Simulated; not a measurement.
# Zero-point energy, heat capacity and entropy of GaAs at 100 K from a 2×2×2 phonon mesh

## Problem

Phonons are often computed in a small supercell, because the cost climbs steeply with its size. For zinc-blende GaAs, a supercell of 2×2×2 primitive cells holds 16 atoms. Its exact harmonic frequencies are those of the crystal at the zone centre and at seven zone-boundary points. Anyone who needs thermal terms for a free energy would like to know whether these points suffice at 100 K, where the optical modes are only partly excited and the transverse acoustic ones are nearly classical.

| quantity | symbol | value | unit | origin |
| --- | --- | --- | --- | --- |
| temperature | T | 100 | K | chosen condition |
| atoms in the cell | n | 2 | – | from the cell |

Constants: 0.12398 meV per cm⁻¹; R = 8.3145 J/(mol K).

Symmetry leaves three distinct points: the zone centre, the four L points and the three X points. Their computed frequencies are:

Computed frequencies (cm⁻¹) at the irreducible points of the 2×2×2 mesh; q in units of the reciprocal lattice vectors; no macroscopic field at q = 0, where the three acoustic modes are set to zero (computed: unnamed code, DFT PBE, scalar-relativistic, plane waves, PAW):

| q | points in the star | mode 1 | mode 2 | mode 3 | mode 4 | mode 5 | mode 6 |
| --- | --- | --- | --- | --- | --- | --- | --- |
| (0, 0, 0) | 1 | 0 | 0 | 0 | 251.9 | 251.9 | 251.9 |
| (0, 0, 0.5) | 4 | 59.67 | 59.67 | 197.3 | 219.6 | 243.2 | 243.2 |
| (0, 0.5, 0.5) | 3 | 74.74 | 74.74 | 207.3 | 223.6 | 234.2 | 234.2 |

(a) Write the zero-point energy, heat capacity and entropy of a harmonic crystal as zone averages, and reduce them to sums over this mesh.

(b) Find the zero-point energy per atom.

(c) Find the heat capacity at 100 K, first without and then with the three modes of zero frequency.

(d) Find the entropy at 100 K, and say what has to be done about the same three modes.

(e) Judge the results against a dense sampling of the zone.

## Solution

### From the zone integral to eight points

In the harmonic approximation each mode is an independent oscillator with free energy

f = ħω/2 + k_B T ln(1 − e^(−x)), x = ħω/(k_B T)

The first term is the zero-point energy. Differentiating with respect to temperature gives the entropy and heat capacity of the mode:

s = −∂f/∂T = k_B [x/(eˣ − 1) − ln(1 − e^(−x))]

c = T ∂s/∂T = k_B x²eˣ/(eˣ − 1)²

A crystal property per atom is the average over the Brillouin zone of the sum over branches, divided by n. The mesh approximation lets each point stand for one eighth of the zone:

Y = (1/8n) Σ_q w_q Σ_j y(ω_j(q))

Here y is the contribution of one mode, and w_q = 1, 4, 3 is the number of points in each star. There are 3n × 8 = 48 modes in all, three of them at zero frequency.

For wavenumbers in cm⁻¹ and T in kelvin, x = 1.4388 ν̃/T. An optical mode at the zone centre has x ≈ 3.6 and c ≈ 0.37 k_B, and three of them give the first heat-capacity entry below. The other entries follow in the same way, with x kept unrounded.

Sums over the modes of non-zero frequency at each point, with x = 1.4388 ν̃/T (arithmetic):

| points in the star | Σ ν̃ (cm⁻¹) | Σ C/k_B | Σ S/k_B |
| --- | --- | --- | --- |
| 1 | 755.6 | 1.110 | 0.3792 |
| 4 | 1023 | 3.662 | 3.065 |
| 3 | 1049 | 3.606 | 2.645 |

### Zero-point energy

With ħω = hc ν̃, the sum becomes

Z = (hc/2) Σ_q w_q Σ_j ν̃_j / (8n)

Z = 0.5 × 0.12398 meV cm × (1 × 755.6 + 4 × 1023 + 3 × 1049) cm⁻¹ / (8 × 2) = 30.97 meV per atom

The three acoustic modes at q = 0 add nothing here.

### Heat capacity and the classical limit

For a mole of atoms k_B is replaced by R. Without the zero-frequency modes,

C′ = 8.3145 × (1 × 1.110 + 4 × 3.662 + 3 × 3.606) / (8 × 2) = 13.81 J/(mol K)

This cannot be right in principle: with three modes missing, the sum would never reach the Dulong–Petit value 3R at high temperature. The three modes represent the long acoustic waves in the small region round the zone centre, and c → k_B as x → 0. Counting them as classical gives

C_V = C′ + 3R/(8n) = 13.81 + 3 × 8.3145/(8 × 2) = 15.37 J/(mol K)

### Entropy and the logarithm

For small x the entropy of a mode tends to k_B(1 − ln x), which diverges at q = 0. The divergence belongs to the point and not to the integral, since the logarithm has a finite average over any small volume. The simplest remedy is to leave out the three modes and rescale the sum from 45 modes to 48:

S = 8.3145 × (1 × 0.3792 + 4 × 3.065 + 3 × 2.645) / (8 × 2) × 48/45 = 11.40 J/(mol K)

This tacitly gives the missing modes the average entropy of the others, about 0.5 k_B each.

### What the dense mesh shows

The reference is a sum over a dense mesh, interpolated from linear-response phonons on a 6×6×6 mesh at the same level of theory. The comparison therefore tests the sampling of the zone, not the functional or the harmonic approximation. The starting structure came from the Crystallography Open Database.

The runs behind the computed values (settings):

| task | program | k mesh | q mesh or supercell | cutoff | occupations | volume an atom (Å³) | gap on the mesh (eV) |
| --- | --- | --- | --- | --- | --- | --- | --- |
| phonons by linear response | unnamed code | 12×12×12 | 6×6×6 | 420 eV | gaussian 0.02 eV | 23.707 | 0.16 |

| quantity | estimate | reference | unit | estimate less reference |
| --- | --- | --- | --- | --- |
| zero-point energy, against the sum over a dense mesh interpolated from the 6×6×6 mesh | 30.97 | 31.66 (a) | meV | −0.69 (−2.2 %) |
| heat capacity without the zero-frequency modes, against the sum over a dense mesh interpolated from the 6×6×6 mesh | 13.81 | 15.39 (a) | J/(mol K) | −1.58 (−10.3 %) |
| heat capacity with them, against the sum over a dense mesh interpolated from the 6×6×6 mesh | 15.37 | 15.39 (a) | J/(mol K) | −0.020 (−0.1 %) |
| entropy, against the sum over a dense mesh interpolated from the 6×6×6 mesh | 11.40 | 11.66 (a) | J/(mol K) | −0.26 (−2.2 %) |

(a) Full calculation: unnamed code, DFT PBE, scalar-relativistic, plane waves, PAW.

**Zero-point energy.** The estimate is 0.69 meV too low. Raising the mean wavenumber of the three zero-frequency modes by 10 cm⁻¹ would add about 0.1 meV per atom, so a mean near 60 cm⁻¹ would close the gap. The region they represent reaches about half way to the zone boundary. Branches rising linearly to the tabulated boundary values would average roughly 40 cm⁻¹ there, and real branches, which rise faster at first and then flatten, would average more. The full calculation gives a mean of roughly 65 cm⁻¹ for the acoustic modes in this region, so the missing acoustic energy accounts for the whole deficit.

The optical modes at q = 0 matter little. Without the macroscopic field all three have the transverse frequency, whereas the longitudinal mode near the centre lies higher. For a splitting of roughly 20 cm⁻¹ this costs less than 0.1 meV, and in the full calculation the fall of the optical branches away from the centre cancels it.

**Heat capacity.** Dropping the acoustic modes costs 10.3 %, and counting them as classical brings the estimate to about 0.1 % below the reference. That closeness is partly luck. For small x, c ≈ k_B(1 − x²/12), so three modes near 60 cm⁻¹ fall short of the classical value by about 0.1 J/(mol K) in the final result. Counting them as classical therefore makes the estimate too high by that amount. Since the estimate nevertheless ends slightly below the reference, errors at the other points must offset this excess.

**Entropy.** The miss of −2.2 % flatters the method more. A mode near 60 cm⁻¹ has an entropy of about 1.2 k_B at 100 K, well above the average assigned by the rescaling. Correcting this alone would add about 1 J/(mol K) and carry the estimate past the reference. The zone-boundary points must therefore overstate the entropy by a similar amount. The full calculation shows why: the soft transverse acoustic modes at L, which carry half the weight of the mesh, lie lower than those in most of the region they represent.

The reference has limits too. Its interpolation lacks the quadrupole term, which affects long waves in a piezoelectric crystal such as GaAs, so the last digit of the heat-capacity agreement should not be pressed.

The eight points are thus good enough for the zero-point energy and entropy at the level of about 2 %, and for the heat capacity to better than that, provided the acoustic modes at q = 0 are counted. Only the zero-point error has a simple origin. The accuracy of the other two rests on cancellation and should not be assumed at another temperature or for another crystal.

### The next calculation

The next step is a denser mesh, preferably shifted off the zone centre so that no mode has zero frequency. As the sum converges to the reference, the zero-point energy and the entropy will rise, while the heat capacity will hardly move. To approach the real crystal, the phonons should then be recomputed with a functional that corrects the usual PBE overestimate of the lattice constant. The smaller cell would stiffen the optical modes and so raise the zero-point energy.

Measured cost of this study's runs, whether or not they are used above (PBE, GaAs, 2 atoms, cutoff 420 eV), all on 4 threads of AMD EPYC 9R45 (Zen 5), shared host:

| run | k-mesh | q-mesh | wall time |
| --- | --- | --- | --- |
| cell relaxation | 10×10×10 | – | 2.5 s |
| cell relaxation | 12×12×12 | – | 1.8 s |
| DFPT phonons | 12×12×12 | 6×6×6 | 7 min |
